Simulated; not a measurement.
# H_i (bond centre, by S) in ZnS (F-43m), charge 0, part 2 of 2

Wanted: the geometry of H_i (bond centre, by S) at charge 0 in ZnS (F-43m), and the states that it brings. We take a cell of 54 host atoms with 1 H put in.

Plane-wave PAW DFT, r2SCAN; relaxation and single points of a defect supercell.

So far: Starting point; Relaxing the atoms, r2SCAN.

### Step 3. Levels and charges at this geometry

Level of this step: plane-wave PAW DFT, r2SCAN; single point of a neutral defect supercell on the structure relaxed with r2SCAN; PAW set soft_1.

Defect states can disperse in a cell of this size, so the energy is taken again at a 2×2×2 shifted mesh, on the relaxed structure. This run also reports how far each state near the gap is spread, and the spin density at the nuclei.

The sampling is now a 2×2×2 shifted mesh.

q0_M1.point/input.yaml

```yaml
crystal:
  checkpoint: "../q0_M1.relax.run"
  host: checkpoint
basis:
  ecutwfc: 500
  xc_grid: 2
hamiltonian:
  xc: r2scan
  pseudopotentials: { kind: paw, paw: { folder: soft_1 } }
kpoints:
  mp_grid: { grid: [2, 2, 2], shift: [0.5, 0.5, 0.5] }
magnetization:
  spin_polarized: true
  initial_magnetization: 1
  spin_locking: { lock_magnetization: hard }
scf:
  occupations: { method: fermi_dirac, width: 0.01 }
  max_iter: 100
output:
  forces: true
  eigenvalues: true
  charged_corrections:
    epsilon: 6.09
    static_epsilon: 9.21
    defect_position: [0.291667, 0.625, 0.625]
  eigenstates: { localisation: true }
  populations: true
  efg: {}
checkpoint:
  read: "../q0_M1.relax.run"
  write: "../q0_M1.point.run"
  compress: false
  write_wavefunctions: false
  write_every: 100000
```

Run with:

```
> dft run input.yaml --threads 4 --pin off --max-ram 15073MiB --backend cpu --events-out ev --progress --plain --runs-dir out
```

Numbers of over 12 decimals in the logs are rounded to 6 here.

Log:

```text
[...]
crystal.checkpoint: the structure is that of <dir>, a `relax` run, at its step 8: its result, under r2scan at a charge of 0 e; 55 atoms read, 0 with a starting moment; crystal.structure_sha256 for this input is
[...]
Crystal: 55 atoms, lattice volume = 1057.178 Å³
Basis set: ecut = 500 eV, 26813 PW (Γ), exchange–correlation on 180×180×180 points (8 copies of the dense FFT grid, shifted against one another)
Bands: 299, of which v1, the nominal top of the filled ones, is band 244 counted from 1 (243 counted from 0)
Symmetry: 1 space group operations
[...]
k-points: 4 of 8 (time reversal used)
[...]
Stability of the state it starts from, as read at its close in the collinear treatment: not read, because the mixer in use, unlike msr1, does not test its closes by its own steps (another_mixer); its run was given moments
Starting moments: Σ|m| = 1 μB on 55 of 55 sites; this step starts from the density that it was given
[...]
SCF iter  11: F=-114316.510333 eV  HF=-114316.510333 eV  |F-HF|=1.03e-8  |Δ(HF+E_count)|=   9.90e-9  Δρ=7.07e-7 (↑6.90e-7 ↓7.07e-7)  dr2=9.32e-9  dr2_τ=6.52e-11  dr2_m=1.31e-10  M=1.000 μB ∫|m|=1.124 μB  ethr=3.55e-12  ⟨swp⟩=3.2  Hψ=6257  notcnv=0
SCF 1 converged in 11 iterations: F = -114316.510333 eV  dr2 = 9.32e-9
[...]
this state was not tested for a lower state beside it, because the mixer in use, unlike msr1, does not test its closes by its own steps (another_mixer; see scf.mixing.algorithm and scf.lower_state_search)
SCF converged after 11 iterations
Magnetization: 1.0000 μB (244.0000 up, 243.0000 down)
Absolute magnetization: 1.1364 μB (∫|ρ↑−ρ↓|, with the PAW one-centre terms)
[...]
Per-site moments (μB) at R_I (Å): [(2.1318963473525752e-5, 0.959712), (7.974638509618583e-5, 0.959322), (4.402417758979406e-6, 0.958428), [... 52 left out ...]
Free energy (F): -114316.510333 eV
[...]
Internal energy: -114316.510333 eV  (E = F + TS)
E sigma→0 (E₀):  -114316.510333 eV
Fermi energy:    8.070514 (↑ 8.157586, ↓ 7.057343) eV
[...]
--- Forces (eV/Å), atoms counted from 1 ---
  atom   1  Zn     0.03056684     0.02450901     0.02438709
  atom   2  S     -0.02540142    -0.02465113    -0.02090080
  [... 7 atoms left out ...]
  atom  10  S      0.05586664     0.05717396     0.05402037
  [... 1 atom left out ...]
  atom  12  S     -0.01885109    -0.02005712    -0.01911824
  [... 3 atoms left out ...]
  atom  16  S     -0.02180295    -0.02167386    -0.01966506
  atom  17  Zn     0.02362159     0.02341644     0.02387885
  [... 10 atoms left out ...]
  atom  28  S     -0.02060434    -0.02255172    -0.01897748
  atom  29  Zn     0.02302729     0.02214990     0.02485795
  [... 3 atoms left out ...]
  atom  33  Zn     0.02231251     0.02443791     0.02250793
  [... 1 atom left out ...]
  atom  35  Zn     0.00260238     0.00348554     0.00006493
  [... 12 atoms left out ...]
  atom  48  S     -0.03678002    -0.03731573    -0.03656696
  [... 6 atoms left out ...]
  atom  55  H      0.01686163     0.01727177     0.01600794
  max |Σ_I F_I| component: 1.21e-3 eV/Å
--- PAW observables at the nuclei: V_zz in 10²¹ V/m², potentials from the cell's mean, atoms counted from 1 ---
  [... 18 lines on atoms farther from the defect left out ...]
  atom  10  S  V_zz =    +3.434989   η = 0.0006   by run symmetry: allowed
            electrostatic potential = -1632.881111 V   contact ρ = 19868.424774 e/Å³   contact ρ_s (e/Å³): all electrons +2.208716, valence +2.095975
  [... 2 lines on atoms farther from the defect left out ...]
  atom  12  S  V_zz =    -1.955902   η = 0.6857   by run symmetry: allowed
[...]
atom  16  S  V_zz =    -1.949962   η = 0.6794   by run symmetry: allowed
[...]
atom  17  Zn V_zz =    -1.821751   η = 0.5725   by run symmetry: allowed
[...]
atom  28  S  V_zz =    -1.952465   η = 0.6802   by run symmetry: allowed
[...]
atom  29  Zn V_zz =    -1.820723   η = 0.5811   by run symmetry: allowed
[...]
atom  33  Zn V_zz =    -1.821224   η = 0.5664   by run symmetry: allowed
[...]
atom  35  Zn V_zz =    -0.270757   η = 0.1898   by run symmetry: allowed
[...]
atom  48  S  V_zz =    +0.467179   η = 0.3130   by run symmetry: allowed
[...]
atom  55  H  V_zz =    +1.023202   η = 0.0003   by run symmetry: allowed
[...]
--- Band table (eV; the first three rows and the last of 8) ---
[...]
[... further k-points left out ...]
--- Löwdin populations: 55 sites ---
  site symbol       q [e]    m [muB]
     0     Zn     10.6752     0.0000
     1      S      7.1361    -0.0002
  [... 7 atoms left out ...]
     9      S      6.8448     0.4089
  [... 1 atom left out ...]
    11      S      7.1301     0.0372
  [... 3 atoms left out ...]
    15      S      7.1300     0.0377
    16     Zn     10.6678    -0.0012
  [... 10 atoms left out ...]
    27      S      7.1300     0.0376
    28     Zn     10.6678    -0.0012
  [... 3 atoms left out ...]
    32     Zn     10.6678    -0.0012
  [... 1 atom left out ...]
    34     Zn     10.7147     0.0802
  [... 12 atoms left out ...]
    47      S      7.1290    -0.0004
  [... 6 atoms left out ...]
    54      H      1.2670     0.2822
  spilling = 0.010705 (of n_electrons = 487.000000)
```

Wall time 8.5 min (4 threads of Arm Neoverse V1, shared host); peak memory 8.1 GiB; 32 min of CPU time.

In the SCF lines HF is the Harris–Foulkes energy and dr2 the Hartree energy of the density residual, in eV; the loop may stop once dr2 is under the threshold and the program's other checks hold. Hψ counts applications of the Hamiltonian.

Under r2SCAN at a 2×2×2 shifted mesh the largest force component on this structure is 0.06 eV/Å.

States next to the filling edge at the first k-point, on the run's own zero (eigenstates.tsv). The participation number counts the atoms that a state is spread over, of 55; bands count from 0.

```csv
spin,band,energy (eV),occupation,participation,largest share on,share
down,237,4.930,1.00,30.9,S50,0.07
down,238,5.012,1.00,45.5,S38,0.03
down,239,5.130,1.00,40.7,S10,0.04
down,240,5.130,1.00,40.7,S8,0.04
down,241,5.538,1.00,41.8,S8,0.04
down,242,5.538,1.00,41.8,S4,0.04
down,243,8.570,0.00,10.1,S10,0.21
down,244,8.810,0.00,39.4,S10,0.08
down,245,9.475,0.00,51.6,Zn35,0.03
down,246,9.597,0.00,51.0,Zn35,0.04
down,247,9.737,0.00,47.0,Zn9,0.06
up,238,4.994,1.00,44.1,S38,0.04
up,239,5.112,1.00,41.6,S4,0.04
up,240,5.112,1.00,41.6,S8,0.04
up,241,5.522,1.00,41.9,S8,0.04
up,242,5.522,1.00,41.9,S4,0.04
up,243,7.498,1.00,5.3,S10,0.32
up,244,8.744,0.00,52.9,Zn7,0.02
up,245,9.436,0.00,52.4,Zn35,0.03
up,246,9.578,0.00,51.3,Zn35,0.04
up,247,9.720,0.00,47.5,Zn9,0.05
up,248,9.795,0.00,49.9,Zn29,0.03
```

Under r2SCAN at the first k-point of a 2×2×2 shifted mesh, the highest filled state is spin up, spread over 5 of 55 atoms, and the lowest empty one, 1.07 eV above it, is spin down, spread over 10 of 55 atoms.

Löwdin populations of the atoms near the centre, and their excess over far atoms of the same element, which can also hold differences between inequivalent host sites (the log counts sites from 0):

```csv
atom,distance from the centre (Å),electrons,excess
H55,0.15,1.267,-
Zn35,1.49,10.715,0.040
S10,1.78,6.845,-0.290
S12,3.01,7.130,-0.005
S28,3.02,7.130,-0.005
S16,3.02,7.130,-0.005
Zn17,3.06,10.668,-0.007
Zn29,3.06,10.668,-0.007
```

The largest moments in the atoms' spheres: H55 0.13, S10 0.13, S16 0.03, S28 0.03, S12 0.03, Zn35 0.02 μB.

Contact couplings A = (2/3) μ0 ge μB gN μN ρs / (2S h), for each element's most abundant magnetic isotope:

```csv
atom,isotope,distance from the centre (Å),contact spin density (e/Å³),A (MHz)
H55,1H,0.15,0.483,320.0
Zn35,67Zn,1.49,7.63,317.0
S10,33S,1.78,2.21,112.4
S16,33S,3.02,0.461,23.4
S28,33S,3.02,0.458,23.3
S12,33S,3.01,0.451,22.9
Zn23,67Zn,4.84,0.303,12.6
Zn53,67Zn,4.84,0.301,12.5
Zn31,67Zn,4.83,0.295,12.3
S4,33S,4.87,0.212,10.8
```

From the caveats of place-levels on the r2SCAN run of this state at a 2×2×2 shifted mesh, each cut to its opening words:

- charge 0 (1 μB): its displacements don't fall off away from the defect: farther atoms stand 0.017 Å off the host's places
- charge 0 (1 μB): flagged: stability check not made

### Step 4. Summary of results

```yaml
charge: 0
total_moment: 1.00 μB, locked in the input
energy_gained_in_the_first_finished_relaxation_of_this_state_as_set_up: 5.58 eV, from the start as set up
largest_displacement_from_the_places_given_at_the_start: 0.62 Å
neighbours_of_h55: S 1.64, Zn 1.64, Zn 2.96, Zn 2.97, Zn 2.97, S 3.11, S 3.11, S 3.12 Å
highest_filled_state_at_the_first_k_point: spin up, spread over 5 of 55 atoms
lowest_empty_state_at_the_first_k_point: 1.07 eV above it, spin down, spread over 10 of 55 atoms
largest_contact_hyperfine_coupling: 320 MHz (1H, H55)
```

At charge 0 the cell relaxes by 5.58 eV from its start (a figure that depends in part on that start) in its first finished relaxation; after the last one (r2SCAN) atoms stand up to 0.62 Å from the places given at the start; at the first k-point the highest filled state is spread over 5 of 55 atoms and the lowest empty one lies 1.07 eV above it. place-levels (r2SCAN) holds charge 0 at 1 μB, and puts (+1/0) at 2.44 eV and (0/−1) at 2.60 eV above the valence top, with a gap of 2.70 eV. The energy fell by 5.582 eV from the randomly displaced start; against the sites as typed, S10 ends farthest off, by 0.62 Å, once the mean shift is taken out. Limits: r2SCAN makes the gap too small and tends to spread out bound carriers.

[Logs are printed without paths, hosts, clocks, repeated set-up lines and the standing remarks that a program may print on its own settings, such as how far it seeks lower states.]

[Hosts, paths, dates, database ids (printed as entryN), source tags and the programs' standing remarks are cut or masked in the printed files.]

[A defect's name tells the site on which it was built; relaxed atoms can leave that site.]

[For some hosts the program warned that the k-mesh of the response run may be too coarse for force constants and the static dielectric constant; such warnings are not shown here.]
